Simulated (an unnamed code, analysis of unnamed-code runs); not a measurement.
# V_O (F centre) in Li2O (Fm-3m): configuration coordinates and capture (+1/0), part 2 of 2

How strongly does a change of charge at V_O (F centre) couple to the lattice of Li2O (Fm-3m)? We take a cell of 72 host atoms with 1 O taken out, with the states relaxed beforehand.

unnamed code; plane-wave PAW DFT, LDA; two charge states of a defect supercell on the line between their minima, with what follows for optical transitions and capture.

So far. Step 3 (Points between and beyond the minima): On a common scale the upper curve is charge +1 with an electron at the conduction bottom, so its minimum is set 2.62 eV (gap less level) over that of charge 0. Step 4 (Configuration-coordinate diagram): ΔQ = 0.794 amu½ Å, ΔR = 0.279 Å, so the mode's mass is 8.1 amu.

### 6. Orbitals for the electron–phonon coupling

Level of this step: plane-wave DFT on norm-conserving files, LDA; tight single point of a defect supercell with an export of orbitals (unnamed code).

The coupling needs overlaps of orbitals at neighbouring structures, which the program takes from norm-conserving runs with a tight threshold. They are made at the minimum of charge 0, the less charged state, and at four steps along the line, two short and two twice as long. The cutoff is set under the files' recommended 1143 eV to save time; its effect on the coupling is not tested here.

The input cc1.nc0/input.yaml has the atoms of cc1.q0.l0/input.yaml; these sections differ:

```yaml
crystal:
  symmetry: { detect: false }
basis:
  xc_grid: 2
  ecutwfc: 820
hamiltonian:
  xc: lda
  pseudopotentials: { kind: nc }
scf:
  occupations: { method: fermi_dirac, width: 0.01 }
  max_iter: 120
  lower_state_search: "off"
  n_extra_bands: 63
  convergence: { dr2_threshold: "1.0e-12 eV" }
output:
  orbitals: { bands: [v30, c30], seedname: "../cc1.nc0" }
  eigenstates: { localisation: true }
checkpoint:
  write: "../cc1.nc0.run"
  compress: false
  write_wavefunctions: true
  write_every: 100000
```

Left out against it: crystal.host.

Launch:

```
> dft run input.yaml --threads 4 --pin off --max-ram 7536MiB --backend cpu --events-out ev --progress --plain --runs-dir out
```

Numbers of over 12 decimals in the logs are rounded to 6 here.

The log of the run:

```text
[...]
Warning: basis.ecutwfc = 820 eV is below the records' recommended 1142.878222 eV, and the density's cutoff is lower with it unless basis.ecutrho_ratio is high enough to keep the records' density cutoff: compare with a run at a higher cutoff
[...]
Crystal: 71 atoms, lattice volume = 544.532 Å³
Basis set: ecut = 820 eV, 29115 PW (Γ), exchange–correlation on 192×120×180 points (8 copies of the dense FFT grid, shifted against one another)
Bands: 204, of which v1, the nominal top of the filled ones, is band 141 counted from 1 (140 counted from 0)
Symmetry: 1 space group operations
k-points: 1
[...]
SCF iter   1: F=—  HF=-19710.613212 eV  |F-HF|=—  |Δ(HF+E_count)|=         —  Δρ=5.79e-2  dr2=1.15e1  ethr=3.10e-3  ⟨swp⟩=6.0  Hψ=939  notcnv=0  defer=34
[...]
SCF iter  15: F=-19706.384144 eV  HF=-19706.384144 eV  |F-HF|=1.09e-11  |Δ(HF+E_count)|=  3.64e-12  Δρ=5.04e-9  dr2=1.06e-13  ethr=1.00e-12  ⟨swp⟩=3.0  Hψ=311  notcnv=0
Converged-ψ floor refinement (derivative, response, wavefunction or occupation consumer): ⟨swp⟩=11.0  Hψ=825  notcnv=0
SCF 1 converged in 15 iterations: F = -19706.384144 eV  dr2 = 1.06e-13
SCF converged after 15 iterations
Free energy (F): -19706.384144 eV
[...]
Internal energy: -19706.384144 eV  (E = F + TS)
E sigma→0 (E₀):  -19706.384144 eV
Fermi energy:    6.710006 eV
[...]
--- Band table (eV) ---
[...]
```

The job ended after 7.4 s (4 threads of Intel Xeon Platinum 8488C (Sapphire Rapids), shared host; peak memory 1.1 GiB; 27 s of CPU time).

Levels next to the filling edge (bands from 0):

```csv
spin,band,energy (eV),occupation,spread over (atoms)
both,135,2.556,2.00,12.4
both,136,2.669,2.00,20.6
both,137,2.817,2.00,28.6
both,138,2.827,2.00,28.7
both,139,2.838,2.00,21.6
both,140,5.515,2.00,12.6
both,141,7.907,0.00,64.8
both,142,7.921,0.00,64.8
both,143,8.016,0.00,64.4
both,144,8.889,0.00,35.3
both,145,9.008,0.00,53.9
```

The displaced runs:

```csv
Q (amu½ Å),outcome,energy less the first (meV),time
-0.1705,converged,17.98,11 s
-0.0852,converged,4.72,8.5 s
0.0852,converged,3.73,8.2 s
0.1705,converged,15.82,7.2 s
```

### 7. The coupling

The slope of the matrix element between the defect level and the band-edge states, along the line, is the coupling that drives capture.

The input, cc1.yaml:

```yaml
reference: cc1.nc0.orbitals
displaced: [cc1.nc1.orbitals, cc1.nc2.orbitals, cc1.nc3.orbitals, cc1.nc4.orbitals]
states: [v8, c8]
```

Launch:

```
> dft overlap-orbitals cc1.yaml
```

The log of the run:

```text
5 exports of 60 bands, 1 k-points, 1 spin channels
  cc1.nc1.orbitals: displacement 0.0600 Å, of one atom 0.0200 Å at most, of the centre of mass 0.0000 Å (removed); Q -0.17047 amu^1/2 Å
[...]
electron–phonon couplings W at the reference, in eV/(amu^1/2 Å), by a polynomial of degree 3 in Q (geometries fitted: 4); the fit error is an estimate, the difference from a quadratic fit; collinearity error 2.9e-8
k-point 0 (0.0000, 0.0000, 0.0000)
  state  energy (eV)  occupation  completeness       dE/dQ
  v8          2.4036      2.0000      0.999760    -0.17434
  v7          2.4066      2.0000      0.998942    -0.14448
  v6          2.5561      2.0000      0.999562    -0.09947
  v5          2.6688      2.0000      0.999387    -0.06009
  v4          2.8166      2.0000      0.999689    -0.10025
  v3          2.8266      2.0000      0.999723    -0.09026
  v2          2.8378      2.0000      0.999653    -0.15277
  v1          5.5148      2.0000      0.999709     0.82493
  c1          7.9075      0.0000      0.999947     0.00252
  c2          7.9209      0.0000      0.999962    -0.00840
  c3          8.0163      0.0000      0.999919    -0.04058
  c4          8.8891      0.0000      0.999829     0.39129
  c5          9.0085      0.0000      0.999950    -0.14271
  c6          9.2518      0.0000      0.999754     0.50950
  c7          9.3216      0.0000      0.999872     0.54205
  c8          9.5261      0.0000      0.999855     0.01550
  pair         difference (eV)         |W| |W corrected|   fit error   |W| (eV per Å of the norm)  derivative coupling of corrected W (1/(amu^1/2 Å))
  v1 c3                 2.5014    0.222720      0.218626    0.000177                     0.633169             0.087400
  c4 c8                 0.6370    0.212615      0.213509    0.000158                     0.604443             0.335162
[...]
v6 v2                 0.2817    0.078554      0.078553    0.000037                     0.223321             0.278840
[...]
largest fit error between levels: 0.000177 eV/(amu^1/2 Å)
written to cc1.orbital_overlaps
```

Wall time 0.21 s (4 threads).

W = d⟨defect|H|band⟩/dQ in eV amu⁻½ Å⁻¹, root mean square over the states named: the first spread-out states under and over the defect level, with partners within 0.06 eV, five at most; they need not be the host's band edges:

```csv
carrier,spin,defect level,edge states,|W|,|W| with the projectors' correction,fit error,slope of the defect level (same unit)
hole,both,v1,v2 v3 v4,7.4e-5,7.1e-5,5.0e-8,0.825
electron,both,v1,c1 c2,0.0197,0.0205,5.7e-7,0.825
```

### 8. Masses of the carriers

A charged centre draws or repels the carrier, by a factor that depends on its mass.

The input, masses/input.yaml:

```yaml
crystal:
  lattice:
    - [0.0, 2.2469539386, 2.2469539386]
    - [2.2469539386, 0.0, 2.2469539386]
    - [2.2469539386, 2.2469539386, 0.0]
  atoms:
    - { symbol: Li, position: [0.75, 0.75, 0.75] }
    - { symbol: Li, position: [0.25, 0.25, 0.25] }
    - { symbol: O, position: [0.0, 0.0, 0.0] }
basis:
  ecutwfc: 420
  xc_grid: 2
hamiltonian:
  xc: lda
kpoints:
  mp_grid: { grid: [11, 11, 11] }
scf:
  occupations: { method: fixed }
  n_extra_bands: 6
  self_checks: high
output:
  eigenstates:
    kpoints:
      - [0.0, 0.0, 0.0]
      - [0.0, 0.01072841, 0.01072841]
      - [0.0, -0.01072841, -0.01072841]
      - [0.01072841, 0.0, 0.01072841]
      - [-0.01072841, 0.0, -0.01072841]
      - [0.01072841, 0.01072841, 0.0]
      - [-0.01072841, -0.01072841, 0.0]
      - [0.0, 0.5, 0.5]
      - [0.0, 0.51072841, 0.51072841]
      - [0.0, 0.48927159, 0.48927159]
      - [0.01072841, 0.5, 0.51072841]
      - [-0.01072841, 0.5, 0.48927159]
      - [0.01072841, 0.51072841, 0.5]
      - [-0.01072841, 0.48927159, 0.5]
checkpoint:
  read: "../edges.run"
```

Launch:

```
> dft run input.yaml --threads 4 --pin off --max-ram 7536MiB --backend cpu --events-out ev --progress --plain --runs-dir out
```

The log of the run:

```text
[...]
Crystal: 3 atoms, lattice volume = 22.689 Å³
Basis set: ecut = 420 eV, 459 PW (Γ), exchange–correlation on 48×48×48 points (8 copies of the dense FFT grid, shifted against one another)
Bands: 12, of which v1, the nominal top of the filled ones, is band 6 counted from 1 (5 counted from 0)
Symmetry: 48 space group operations
[...]
k-points: 56 of 1331
[...]
SCF converged after 2 iterations
Free energy (F): -961.920966 eV
[...]
Internal energy: -961.920966 eV  (E = F + TS)
E sigma→0 (E₀):  -961.920966 eV
Fermi energy:    3.143898 eV
[...]
--- Band table (eV; the first three rows and the last of 56) ---
  k-point 0: bands = [... 2 lower, -12.0921, 3.1439, 3.1439, 3.1439, 9.0215, 15.2082, 15.2082, 15.2082, ... 2 higher]
  k-point 1: bands = [... 2 lower, -12.0770, 2.8409, 3.0992, 3.0992, 9.2355, 15.2695, 15.3443, 15.3443, ... 2 higher]
  [... further k-points left out ...]
```

It took 0.36 s on 4 threads; peak memory 0.34 GiB.

Second differences of the edge levels at 0.03 Å⁻¹, averaged as inverse masses over directions and degenerate bands, give 0.49 mₑ for electrons and 1.33 mₑ for holes (no spin–orbit coupling). They enter the Sommerfeld factor and the thermal velocity alone.

### 9. Capture of an electron, charge +1 to 0

The curves, the energy released (gap less level) and the coupling give the rate of capture by emission of many phonons. The lines are broadened by 0.8 of the final state's quantum from a parabola through all points (the command fits its own curves, starred points included); the degeneracy counts equivalent final structures from the two point groups; the ions beyond the cell enter as one more mode, at the host's longitudinal optical energy from its linear-response run.

The input, cc1.electron.yaml:

```yaml
curves:
  runs:
    initial: [cc1.qp1_M1.lm0.5.run, cc1.qp1_M1.lm0.25.run, cc1.qp1_M1.l0.run, cc1.qp1_M1.l0.25.run, cc1.qp1_M1.l0.5.run, cc1.qp1_M1.l0.75.run, cc1.qp1_M1.l1.run, cc1.qp1_M1.l1.25.run, cc1.qp1_M1.l1.5.run]
    final: [cc1.q0.lm0.5.run, cc1.q0.lm0.25.run, cc1.q0.l0.run, cc1.q0.l0.25.run, cc1.q0.l0.5.run, cc1.q0.l0.75.run, cc1.q0.l1.run, cc1.q0.l1.25.run, cc1.q0.l1.5.run]
    polar_host:
      electronic_epsilon: 2.93
      static_epsilon: 6.74
      phonon_energy: "92.4 meV"
energy_released: "2.621 eV"
coupling: 0.0205
coupling_at: final
degeneracy: 1
carrier:
  effective_mass: 0.494
  charge_ratio: -1
  epsilon: 6.74
temperatures: [77, 250, 300, 400, 500, 700]
broadening: "54.2 meV"
```

Launch:

```
> dft capture-carriers cc1.electron.yaml
```

The log of the run:

```text
initial          Q = 0.7914 u^1/2 Å, phonon energy 0.07141 eV, fitted to 0.00123 eV r.m.s.
final            Q = -0.0016 u^1/2 Å, phonon energy 0.06734 eV, fitted to 0.00308 eV r.m.s.
crossing         Q = 4.5527 u^1/2 Å, 8.6301 eV over the initial minimum, past the computed points
off the line     0.0000 u^1/2 Å at the most
beyond the cell  phonon energy 0.09240 eV, Huang–Rhys factor 4.9637, in the rates and not in the crossing
volume           544.53 Å^3
   T (K)   rate (1/s)   Sommerfeld   C (cm^3/s)     σ (cm^2)
    77.0     1.0172e6     3.3479e1   1.8543e-14   2.2026e-21
   250.0     1.3970e6     1.8580e1   1.4134e-14   9.3173e-22
   300.0     1.8443e6     1.6962e1   1.7034e-14   1.0251e-21
   400.0     3.8231e6     1.4690e1   3.0582e-14   1.5938e-21
   500.0     8.8055e6     1.3141e1   6.3009e-14   2.9371e-21
   700.0     4.5958e7     1.1111e1   2.7805e-13   1.0954e-20
note: cc1.qp1_M1.l1.run: stability_check_not_made
```

It took 0.44 s on 4 threads.

The same call with one choice changed, at 300 K:

```csv
change,C (cm³/s),ratio to the first
none,1.70e-14,1
a broadening of 1.2 phonon quanta,2.39e-14,1.4
"2.821 eV released, off the level's value on purpose (wrong on purpose)",9.65e-16,0.057
no polar mode of the host,8.26e-29,4.8e-15
```

### 10. Capture of a hole, charge 0 to +1

The curves, the energy released (the level) and the coupling give the rate of capture by emission of many phonons. The lines are broadened by 0.8 of the final state's quantum from a parabola through all points (the command fits its own curves, starred points included); the degeneracy counts equivalent final structures from the two point groups; the ions beyond the cell enter as one more mode, at the host's longitudinal optical energy from its linear-response run.

The input, cc1.hole.yaml:

```yaml
curves:
  runs:
    initial: [cc1.q0.lm0.5.run, cc1.q0.lm0.25.run, cc1.q0.l0.run, cc1.q0.l0.25.run, cc1.q0.l0.5.run, cc1.q0.l0.75.run, cc1.q0.l1.run, cc1.q0.l1.25.run, cc1.q0.l1.5.run]
    final: [cc1.qp1_M1.lm0.5.run, cc1.qp1_M1.lm0.25.run, cc1.qp1_M1.l0.run, cc1.qp1_M1.l0.25.run, cc1.qp1_M1.l0.5.run, cc1.qp1_M1.l0.75.run, cc1.qp1_M1.l1.run, cc1.qp1_M1.l1.25.run, cc1.qp1_M1.l1.5.run]
    polar_host:
      electronic_epsilon: 2.93
      static_epsilon: 6.74
      phonon_energy: "92.4 meV"
energy_released: "2.321 eV"
coupling: 7.11e-05
coupling_at: initial
degeneracy: 1
carrier:
  effective_mass: 1.329
  charge_ratio: 0
  epsilon: 6.74
temperatures: [77, 100, 200, 250, 300, 400]
broadening: "56.9 meV"
```

Launch:

```
> dft capture-carriers cc1.hole.yaml
```

The log of the run:

```text
initial          Q = 0.7954 u^1/2 Å, phonon energy 0.06734 eV, fitted to 0.00308 eV r.m.s.
final            Q = 0.0023 u^1/2 Å, phonon energy 0.07141 eV, fitted to 0.00123 eV r.m.s.
[...]
off the line     0.0000 u^1/2 Å at the most
[...]
volume           544.53 Å^3
   T (K)   rate (1/s)   Sommerfeld   C (cm^3/s)     σ (cm^2)
    77.0     7.4094e2     1.0000e0   4.0347e-19   7.8608e-26
   100.0     7.4274e2     1.0000e0   4.0445e-19   6.9146e-26
   200.0     8.6199e2     1.0000e0   4.6938e-19   5.6743e-26
   250.0     1.0507e3     1.0000e0   5.7215e-19   6.1865e-26
   300.0     1.3707e3     1.0000e0   7.4641e-19   7.3675e-26
   400.0     2.6155e3     1.0000e0   1.4242e-18   1.2175e-25
note: cc1.qp1_M1.l1.run: stability_check_not_made
```

It took 0.36 s on 4 threads.

### 11. Outcome

```
level (plus 1/0) above the valence top       : 2.32 eV
ΔQ                                           : 0.79 amu½ Å
relaxation energy of charge plus 1           : 0.38 eV
relaxation energy of charge 0                : 0.35 eV
effective phonon of charge 0                 : 68 meV
Huang–Rhys factor of charge 0                : 5.2
vertical level, plus 1 to 0                  : 3.10 eV above the valence top
vertical level, 0 to plus 1                  : 1.51 eV above the valence top
coupling to the filled band states v2 v3 v4  : 7.1e-5 eV amu⁻½ Å⁻¹
coupling to the empty band states c1 c2      : 0.021 eV amu⁻½ Å⁻¹
capture coefficient for an electron at 300 K : 1.7e-14 cm³/s
```

What this shows: A change of charge +1/0 moves the atoms by ΔQ = 0.79 amu½ Å and the cell's lattice takes up 0.38 eV (charge +1) and 0.35 eV (charge 0). From the lower to the upper state's minimum the largest moves are 0.07 to 0.09 Å, by 8 Li atoms, 2.0 to 2.1 Å from the defect's centre. From the cell's curves alone, an electron falling from the conduction bottom emits at 2.27 eV, and lifting it back takes 3.00 eV. For +1 to 0, the corrected one-particle levels (2.16 and 4.09 eV) miss the vertical level from total energies (3.10 eV) by up to 0.98 eV; LDA's curvature in the occupation and the error of the finite-size corrections both go into that miss. For 0 to +1, the corrected one-particle levels (2.64 and 0.46 eV) miss the vertical level from total energies (1.51 eV) by up to 1.13 eV; LDA's curvature in the occupation and the error of the finite-size corrections both go into that miss. With the corrections the emission is 1.84 eV, not 2.27: the difference comes from what the ions beyond the cell would take up later and the corrections and alignments at the two structures. The electron coefficient changes by a factor of 1.4 with a broadening of 1.2 phonon quanta and 4.8e-15 with no polar mode of the host. Capture of an electron releases 2.62 eV; the fitted curves cross only beyond the computed points (the host's polar mode, which takes up energy too, isn't in these curves), and C is 1.7e-14 cm³/s at 300 K: of the order of radiative capture (about 1e-13 cm³/s). Along this line the defect level barely couples to the filled band states taken, so the printed hole coefficient (7.5e-19 cm³/s at 300 K) isn't taken as a result: other states of the band, or modes off this line, can couple more. One coordinate stands for all modes. Where the curves cross high up or not at all, a rate falls steeply with the energy released, so the functional's gap error can move it by orders of magnitude. Ions beyond the cell can't answer the change of charge, so relaxation energies and S on the line, which come from uncorrected cell energies, are too small in ionic hosts, in small cells by a factor that can pass two. The runs told in this session's steps took 2.2 min of wall time together, on 4 threads. Keep in mind: sampling at the zone centre alone can move energies of charged and open-shell states by tenths of an eV or more in cells of this size; the images are only 6.4 Å apart; LDA makes the gap too small and tends to spread out bound carriers.

[Logs are printed without paths, hosts, clocks, repeated set-up lines and the standing remarks that a program may print on its own settings, such as how far it seeks lower states.]

[Hosts, paths, dates, database ids (printed as entryN), source tags and the programs' standing remarks are cut or masked in the printed files.]

[For some hosts the program warned that the k-mesh of the response run may be too coarse for force constants and the static dielectric constant; such warnings are not shown here.]
